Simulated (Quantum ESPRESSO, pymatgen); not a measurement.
## How much do settings move the PBE cell of SnO (Romarchite)?

A determination of SnO (Romarchite) (doi:10.1016/0022-4596(81)90068-2, 1981; from the Crystallography Open Database) has the symmetry P4/nmm by its coordinates and, in the standard setting, a = 3.7986 Å, c = 4.8408 Å; the temperature isn't stated. Of 3 other database entries left by a screen for date, conditions and known doubts (one for each paper, copies merged, outliers from papers on other subjects dropped), 2 agree within 0.3 % on the edges; their volumes differ by +0.1 to +3.8 %. The database also has entries of this formula in Cmc2_1, which weren't examined. The calculations give a static lattice, without the thermal and zero-point expansion that the measured cell holds, so a cell somewhat smaller than measured can be the better one. The base settings aren't converged: a higher cutoff moves the PBE volume by -4.1 %. Before PBE is judged against this, how far do numerical settings move its result?

Calculated with Quantum ESPRESSO 7.5; plane-wave DFT, scalar-relativistic, without spin-orbit coupling; levels PBE, program as each step says.

## 1. Set-up

Symmetry: P4/nmm, No. 129, tetragonal system. The conventional cell has a = 3.799 Å, b = 3.799 Å, c = 4.841 Å, α = 90.00°, β = 90.00°, γ = 90.00°. Nearest to Sn lie 4 O at 2.22 Å. Nearest to O lie 4 Sn at 2.22 Å. Farther neighbours and most contacts between anions are not listed.

## 2. PBE, the base run (Quantum ESPRESSO, GBRV 1.5 ultrasoft)

PBE is the base level; it sets the cell against which the other runs are read. The cutoff is 544 eV.

File pw.in:

```
&control
  calculation = 'vc-relax'
  pseudo_dir = './'
  outdir = './tmp'
  disk_io = 'none'
  tstress = .true.
  tprnfor = .true.
  forc_conv_thr = 3.89e-04
  etot_conv_thr = 1.0e-4
  nstep = 60
/
&system
  ibrav = 0
  nat = 4
  ntyp = 2
  ecutwfc = 40
  ecutrho = 240
  occupations = 'smearing'
  smearing = 'fd'
  degauss = 0.00367
/
&electrons
  conv_thr = 2.0e-08
  mixing_beta = 0.4
  electron_maxstep = 120
/
&ions
/
&cell
  press_conv_thr = 0.15
/
ATOMIC_SPECIES
  Sn 118.710 sn_pbe_v1.4.uspp.F.UPF
  O 15.999 o_pbe_v1.2.uspp.F.UPF
CELL_PARAMETERS angstrom
  3.79860000 0.00000000 0.00000000
  0.00000000 3.79860000 0.00000000
  0.00000000 0.00000000 4.84080000
ATOMIC_POSITIONS crystal
  Sn 0.50000000 0.00000000 0.23690000
  Sn 0.00000000 0.50000000 0.76310000
  O 0.00000000 0.00000000 0.00000000
  O 0.50000000 0.50000000 0.00000000
K_POINTS automatic
  7 7 6 0 0 0
```

Command:

```sh
> OMP_NUM_THREADS=1 mpirun -n 4 pw.x -nk 4 -in pw.in > pw.x.log
```

The log of the run:

```text
Program PWSCF v.7.5 starts

     This program is part of the open-source Quantum ESPRESSO suite
     for quantum simulation of materials; please cite
         "P. Giannozzi et al., J. Phys.:Condens. Matter 21 395502 (2009);
         "P. Giannozzi et al., J. Phys.:Condens. Matter 29 465901 (2017);
         "P. Giannozzi et al., J. Chem. Phys. 152 154105 (2020);
          URL
     in publications or presentations arising from this work. More details at

     Parallel version (MPI & OpenMP), running on       4 processor cores
     Number of MPI processes:                 4
     Threads/MPI process:                     1

     MPI processes distributed on     1 nodes
     13146 MiB available memory on the printing compute node when the environment starts

     Current dimensions of program PWSCF are:
     Max number of different atomic species (ntypx) = 10
     Max number of k-points (npk) =  40000
     Max angular momentum in pseudopotentials (lmaxx) =  4
     Message from routine setup:
     using ibrav=0 with symmetry is DISCOURAGED, use correct ibrav instead

     K-points division:     npool     =       4
     Subspace diagonalization in iterative solution of the eigenvalue problem:
     a serial algorithm will be used

     G-vector sticks info
     --------------------
     sticks:   dense  smooth     PW     G-vecs:    dense   smooth      PW
     Sum         981     665    193                29593    16149    2645

     Using Slab Decomposition

     bravais-lattice index     =            0
     lattice parameter (alat)  =       7.1783  a.u.
     unit-cell volume          =     471.3688 (a.u.)^3
     number of atoms/cell      =            4
     number of atomic types    =            2
     number of electrons       =        40.00
     number of Kohn-Sham states=           24
     kinetic-energy cutoff     =      40.0000  Ry
     charge density cutoff     =     240.0000  Ry
     scf convergence threshold =      2.0E-08
     mixing beta               =       0.4000
     number of iterations used =            8  plain     mixing
     energy convergence thresh.=      1.0E-04
     force convergence thresh. =      3.9E-04
     press convergence thresh. =      1.5E-01
     Exchange-correlation= SLA  PW   PBE  PBE
                           (   1   4   3   4   0   0   0)
     nstep                     =           60

     celldm(1)=   7.178314  celldm(2)=   0.000000  celldm(3)=   0.000000
     celldm(4)=   0.000000  celldm(5)=   0.000000  celldm(6)=   0.000000

     crystal axes: (cart. coord. in units of alat)
               a(1) = (   1.000000   0.000000   0.000000 )
               a(2) = (   0.000000   1.000000   0.000000 )
               a(3) = (   0.000000   0.000000   1.274364 )

     reciprocal axes: (cart. coord. in units 2 pi/alat)
               b(1) = (  1.000000  0.000000  0.000000 )
               b(2) = (  0.000000  1.000000  0.000000 )
               b(3) = (  0.000000  0.000000  0.784705 )

     PseudoPot. # 1 for Sn read from file:
     ./sn_pbe_v1.4.uspp.F.UPF
     Pseudo is Ultrasoft + core correction, Zval = 14.0
     Generated by new atomic code, or converted to UPF format
     Using radial grid of  891 points,  6 beta functions with:
                l(1) =   0
                l(2) =   0
                l(3) =   1
                l(4) =   1
                l(5) =   2
                l(6) =   2
     Q(r) pseudized with  8 coefficients,  rinner =    1.350   1.350   1.350
                                                       1.350   1.350

     PseudoPot. # 2 for O  read from file:
     ./o_pbe_v1.2.uspp.F.UPF
     Pseudo is Ultrasoft + core correction, Zval =  6.0
     Generated by new atomic code, or converted to UPF format
     Using radial grid of  737 points,  5 beta functions with:
                l(1) =   0
                l(2) =   0
                l(3) =   1
                l(4) =   1
[...]
Q(r) pseudized with  8 coefficients,  rinner =    0.900   0.900   0.900
                                                       0.900   0.900

     atomic species   valence    mass     pseudopotential
     Sn               14.00   118.71000     Sn( 1.00)
     O                 6.00    15.99900     O ( 1.00)

     16 Sym. Ops., with inversion, found ( 8 have fractional translation)

   Cartesian axes

     site n.     atom                  positions (alat units)
         1        Sn     tau(   1) = (   0.5000000   0.0000000   0.3018969  )
         2        Sn     tau(   2) = (   0.0000000   0.5000000   0.9724674  )
         3        O      tau(   3) = (   0.0000000   0.0000000   0.0000000  )
         4        O      tau(   4) = (   0.5000000   0.5000000   0.0000000  )

     number of k points=    40  Fermi-Dirac smearing, width (Ry)=  0.0037
     [... k-point list left out ...]

     Dense  grid:    29593 G-vectors     FFT dimensions: (  36,  36,  45)

     Smooth grid:    16149 G-vectors     FFT dimensions: (  30,  30,  40)

     Estimated max dynamical RAM per process >      54.96 MB

     Estimated total dynamical RAM >     198.18 MB

     Check: negative core charge=   -0.000003

     Initial potential from superposition of free atoms

     starting charge      37.9999, renormalised to      40.0000
[...]
Exchange-correlation= SLA  PW   PBE  PBE
                           (   1   4   3   4   0   0   0)

     celldm(1)=   7.178314  celldm(2)=   0.000000  celldm(3)=   0.000000
     celldm(4)=   0.000000  celldm(5)=   0.000000  celldm(6)=   0.000000

     crystal axes: (cart. coord. in units of alat)
               a(1) = (   1.018212   0.000000   0.000000 )
               a(2) = (   0.000000   1.018212   0.000000 )
               a(3) = (   0.000000   0.000000   1.317549 )

     reciprocal axes: (cart. coord. in units 2 pi/alat)
               b(1) = (  0.982113  0.000000  0.000000 )
               b(2) = (  0.000000  0.982113  0.000000 )
               b(3) = (  0.000000  0.000000  0.758985 )

     PseudoPot. # 1 for Sn read from file:
     ./sn_pbe_v1.4.uspp.F.UPF
     Pseudo is Ultrasoft + core correction, Zval = 14.0
     Generated by new atomic code, or converted to UPF format
     Using radial grid of  891 points,  6 beta functions with:
[...]
Q(r) pseudized with  8 coefficients,  rinner =    1.350   1.350   1.350
                                                       1.350   1.350

     PseudoPot. # 2 for O  read from file:
     ./o_pbe_v1.2.uspp.F.UPF
     Pseudo is Ultrasoft + core correction, Zval =  6.0
     Generated by new atomic code, or converted to UPF format
     Using radial grid of  737 points,  5 beta functions with:
                l(1) =   0
                l(2) =   0
                l(3) =   1
                l(4) =   1
                l(5) =   2
     Q(r) pseudized with  8 coefficients,  rinner =    0.900   0.900   0.900
                                                       0.900   0.900

     atomic species   valence    mass     pseudopotential
     Sn               14.00   118.71000     Sn( 1.00)
     O                 6.00    15.99900     O ( 1.00)

     16 Sym. Ops., with inversion, found ( 8 have fractional translation)

   Cartesian axes

     site n.     atom                  positions (alat units)
         1        Sn     tau(   1) = (   0.5091061   0.0000000   0.3051913  )
         2        Sn     tau(   2) = (   0.0000000   0.5091061   1.0123580  )
         3        O      tau(   3) = (   0.0000000   0.0000000   0.0000000  )
         4        O      tau(   4) = (   0.5091061   0.5091061  -0.0000000  )

     number of k points=    40  Fermi-Dirac smearing, width (Ry)=  0.0037
     [... k-point list left out ...]

     Dense  grid:    31695 G-vectors     FFT dimensions: (  40,  40,  48)

     Smooth grid:    17183 G-vectors     FFT dimensions: (  30,  30,  40)

     Estimated max dynamical RAM per process >      59.95 MB

     Estimated total dynamical RAM >     216.60 MB

     Check: negative core charge=   -0.000003

     Initial potential from superposition of free atoms

     starting charge      37.9999, renormalised to      40.0000
     Starting wfcs are   26 randomized atomic wfcs

[...]
per-process dynamical memory:    55.3 Mb

     Self-consistent Calculation

[...]
c_bands:  1 eigenvalues not converged
[...]
total energy              =    -383.15607713 Ry
[...]
iteration #  9     ecut=    40.00 Ry     beta= 0.40
     Davidson diagonalization with overlap
     ethr =  1.04E-09,  avg # of iterations =  2.6

     total cpu time spent up to now is      108.9 secs

     total energy              =    -383.15607721 Ry
     estimated scf accuracy    <       0.00000010 Ry

     iteration # 10     ecut=    40.00 Ry     beta= 0.40
     Davidson diagonalization with overlap
     ethr =  2.55E-10,  avg # of iterations =  4.5

     total cpu time spent up to now is      109.9 secs

     total energy              =    -383.15607727 Ry
     estimated scf accuracy    <       0.00000004 Ry

     iteration # 11     ecut=    40.00 Ry     beta= 0.40
     Davidson diagonalization with overlap
     ethr =  8.81E-11,  avg # of iterations =  2.0

     total cpu time spent up to now is      110.7 secs

     total energy              =    -383.15607727 Ry
     estimated scf accuracy    <          5.6E-09 Ry

     iteration # 12     ecut=    40.00 Ry     beta= 0.40
     Davidson diagonalization with overlap
     ethr =  1.41E-11,  avg # of iterations =  3.1

     total cpu time spent up to now is      111.6 secs

     total energy              =    -383.15607727 Ry
     estimated scf accuracy    <          7.7E-10 Ry

     iteration # 13     ecut=    40.00 Ry     beta= 0.40
     Davidson diagonalization with overlap
     ethr =  1.93E-12,  avg # of iterations =  3.0

     total cpu time spent up to now is      112.5 secs

     End of self-consistent calculation
     [... eigenvalues left out ...]
     the Fermi energy is     9.2412 ev

!    total energy              =    -383.15607728 Ry
     estimated scf accuracy    <          1.2E-11 Ry
     smearing contrib. (-TS)   =      -0.00000251 Ry
     internal energy E=F+TS    =    -383.15607477 Ry

     The total energy is F=E-TS. E is the sum of the following terms:
     one-electron contribution =    -163.10940406 Ry
     hartree contribution      =     109.28888557 Ry
     xc contribution           =    -100.66158808 Ry
     ewald contribution        =    -228.67396819 Ry

     convergence has been achieved in  13 iterations

     Forces acting on atoms (cartesian axes, Ry/au):

     atom    1 type  1   force =     0.00000000    0.00000000    0.00016327
     atom    2 type  1   force =     0.00000000    0.00000000   -0.00016327
     atom    3 type  2   force =     0.00000000    0.00000000    0.00000000
     atom    4 type  2   force =     0.00000000    0.00000000    0.00000000

     Total force =     0.000231     Total SCF correction =     0.000022

     Computing stress (Cartesian axis) and pressure

          total   stress  (Ry/bohr**3)                   (kbar)     P=        1.39
   0.00000625   0.00000000   0.00000000            0.92        0.00        0.00
   0.00000000   0.00000625   0.00000000            0.00        0.92        0.00
   0.00000000   0.00000000   0.00001589            0.00        0.00        2.34

     Message from routine punch:
     Nothing written, as per user request (disk_io='none')

     [... timings left out ...]
=------------------------------------------------------------------------------=
   JOB DONE.
=------------------------------------------------------------------------------=
```

Elapsed: 1.9 min, on 4 MPI ranks of Arm Neoverse V1, shared host; peak memory 0.38 GiB.

Step by step:

| step | energy less that of the first step (eV) | largest force (eV/Å) | volume (Å³) |
| --- | --- | --- | --- |
| 1 | 0.0000 | 0.5552 | 69.85 |
| 2 | -0.0425 | 0.0048 | 71.60 |
| 3 | -0.0494 | 0.2044 | 72.67 |
| 4 | -0.0516 | 0.1875 | 73.07 |
| 5 | -0.0535 | 0.1378 | 73.39 |
| 6 | -0.0551 | 0.0551 | 73.79 |
| 7 | -0.0558 | 0.0057 | 74.11 |
| 8 | -0.0564 | 0.0377 | 74.30 |
| 9 | -0.0572 | 0.0542 | 74.52 |
| 10 | -0.0580 | 0.0475 | 74.80 |
| 11 | -0.0582 | 0.0179 | 74.91 |
| 12 | -0.0583 | 0.0041 | 74.87 |
| 13 | -0.0615 | 0.0042 | 74.87 |

| conventional cell, symmetrised | before | after | change |
| --- | --- | --- | --- |
| a (Å) | 3.799 | 3.868 | +1.8 % |
| b (Å) | 3.799 | 3.868 | +1.8 % |
| c (Å) | 4.841 | 5.005 | +3.4 % |
| volume (Å³/atom) | 17.46 | 18.72 | +7.2 % |

The atoms that moved most (Å, as changes of fractional coordinates times the final cell):

| atom | dx | dy | dz | length |
| --- | --- | --- | --- | --- |
| Sn1 | 0.000 | 0.000 | -0.026 | 0.026 |
| Sn2 | 0.000 | 0.000 | 0.026 | 0.026 |

Final coordinates:

```xyz
4
Lattice="3.8678 0.0000 0.0000 0.0000 3.8678 0.0000 0.0000 0.0000 5.0048" Properties=species:S:1:pos:R:3 pbc="T T T"
Sn    1.9339    0.0000    1.1593
Sn    0.0000    1.9339    3.8455
O     0.0000    0.0000    0.0000
O     1.9339    1.9339    0.0000
```

Quantum ESPRESSO ends a cell relaxation with one calculation on a basis chosen anew, whose energy isn't comparable with those of the walk. The program keeps the symmetry of the start, so no distortion to lower symmetry was tested.

Conventional cell: a = 3.8678 Å (+1.82 %), c = 5.0048 Å (+3.39 %); volume 18.718 Å³ an atom.

The last calculation, on a fresh basis, leaves +0.14 GPa. That residue limits the comparison, and a cutoff test may show a larger error.

PBE: volume error +7.2 %.

## 3. PBE, k-mesh 4×4×3

This run takes the base input with another k-mesh, to see whether the cell has converged in Brillouin-zone sampling.

pw.in: that of step 2 with these lines changed.

```diff
@@ -44,2 +44,2 @@
 K_POINTS automatic
-  7 7 6 0 0 0
+  4 4 3 0 0 0
```

The log of the run:

```text
[banner, memory and clock lines left out]
Program PWSCF v.7.5 starts

          URL

     Message from routine setup:
     using ibrav=0 with symmetry is DISCOURAGED, use correct ibrav instead

     G-vector sticks info

     bravais-lattice index     =            0
     lattice parameter (alat)  =       7.1783  a.u.
     unit-cell volume          =     471.3688 (a.u.)^3
     number of atoms/cell      =            4
[...]
SCF correction compared to forces is large: reduce conv_thr to get better values

     Computing stress (Cartesian axis) and pressure

          total   stress  (Ry/bohr**3)                   (kbar)     P=        1.36
[...]
0.00000000   0.00000595   0.00000000            0.00        0.88        0.00
   0.00000000   0.00000000   0.00001581            0.00        0.00        2.33

     Message from routine punch:
     Nothing written, as per user request (disk_io='none')

     [... timings left out ...]
[key lines of the parts left out:]
!    total energy              =    -383.15559317 Ry
the Fermi energy is     9.0979 ev
convergence has been achieved in  13 iterations
```

Run time: 47 s. Hardware: 4 MPI ranks; peak memory 0.36 GiB.

Conventional cell: a = 3.8688 Å (+1.85 %), c = 5.0100 Å (+3.50 %); volume 18.747 Å³ an atom.

The last calculation, on a fresh basis, leaves +0.14 GPa. That residue limits the comparison, and a cutoff test may show a larger error.

PBE, k-mesh 4×4×3: volume error +7.4 %, against +7.2 % for PBE; the edges move by 0.10 % at most.

## 4. PBE, cutoff 735 eV

This run takes the base input with another plane-wave cutoff, for wavefunctions and density alike. Stress converges more slowly with the basis than energy does, so cells feel a low cutoff first.

pw.in: that of step 3 with these lines changed.

```diff
@@ -15,4 +15,4 @@
   ntyp = 2
-  ecutwfc = 40
-  ecutrho = 240
+  ecutwfc = 54
+  ecutrho = 324
   occupations = 'smearing'
@@ -44,2 +44,2 @@
 K_POINTS automatic
-  4 4 3 0 0 0
+  7 7 6 0 0 0
```

The log of the run:

```text
[banner, memory and clock lines left out]
Program PWSCF v.7.5 starts

          URL

     Message from routine setup:
     using ibrav=0 with symmetry is DISCOURAGED, use correct ibrav instead

     G-vector sticks info

     bravais-lattice index     =            0
     lattice parameter (alat)  =       7.1783  a.u.
     unit-cell volume          =     471.3688 (a.u.)^3
     number of atoms/cell      =            4
[...]
SCF correction compared to forces is large: reduce conv_thr to get better values

     Computing stress (Cartesian axis) and pressure

          total   stress  (Ry/bohr**3)                   (kbar)     P=        2.00
[...]
0.00000000   0.00001589   0.00000000            0.00        2.34        0.00
   0.00000000   0.00000000   0.00000901            0.00        0.00        1.33

     Message from routine punch:
     Nothing written, as per user request (disk_io='none')

     [... timings left out ...]
[key lines of the parts left out:]
!    total energy              =    -383.17430725 Ry
the Fermi energy is     9.7423 ev
convergence has been achieved in  13 iterations
```

Wall time 2.5 min (4 MPI ranks); peak memory 0.48 GiB; 10 min of CPU time.

Conventional cell: a = 3.8467 Å (+1.27 %), c = 4.8518 Å (+0.23 %); volume 17.948 Å³ an atom.

The last calculation, on a fresh basis, leaves +0.20 GPa. That residue limits the comparison, and a cutoff test may show a larger error.

PBE, cutoff 735 eV: volume error +2.8 %, against +7.2 % for PBE; the edges move by 3.06 % at most.

(Part 1 of 2 ends here.)

[Logs are printed without paths, hosts, clocks, repeated set-up lines and the standing remarks that a program may print on its own settings, such as how far it seeks lower states.]

[Hosts, paths, dates, database ids (printed as entryN), source tags and the programs' standing remarks are cut or masked in the printed files.]

[Quantum ESPRESSO's closing line is left out.]
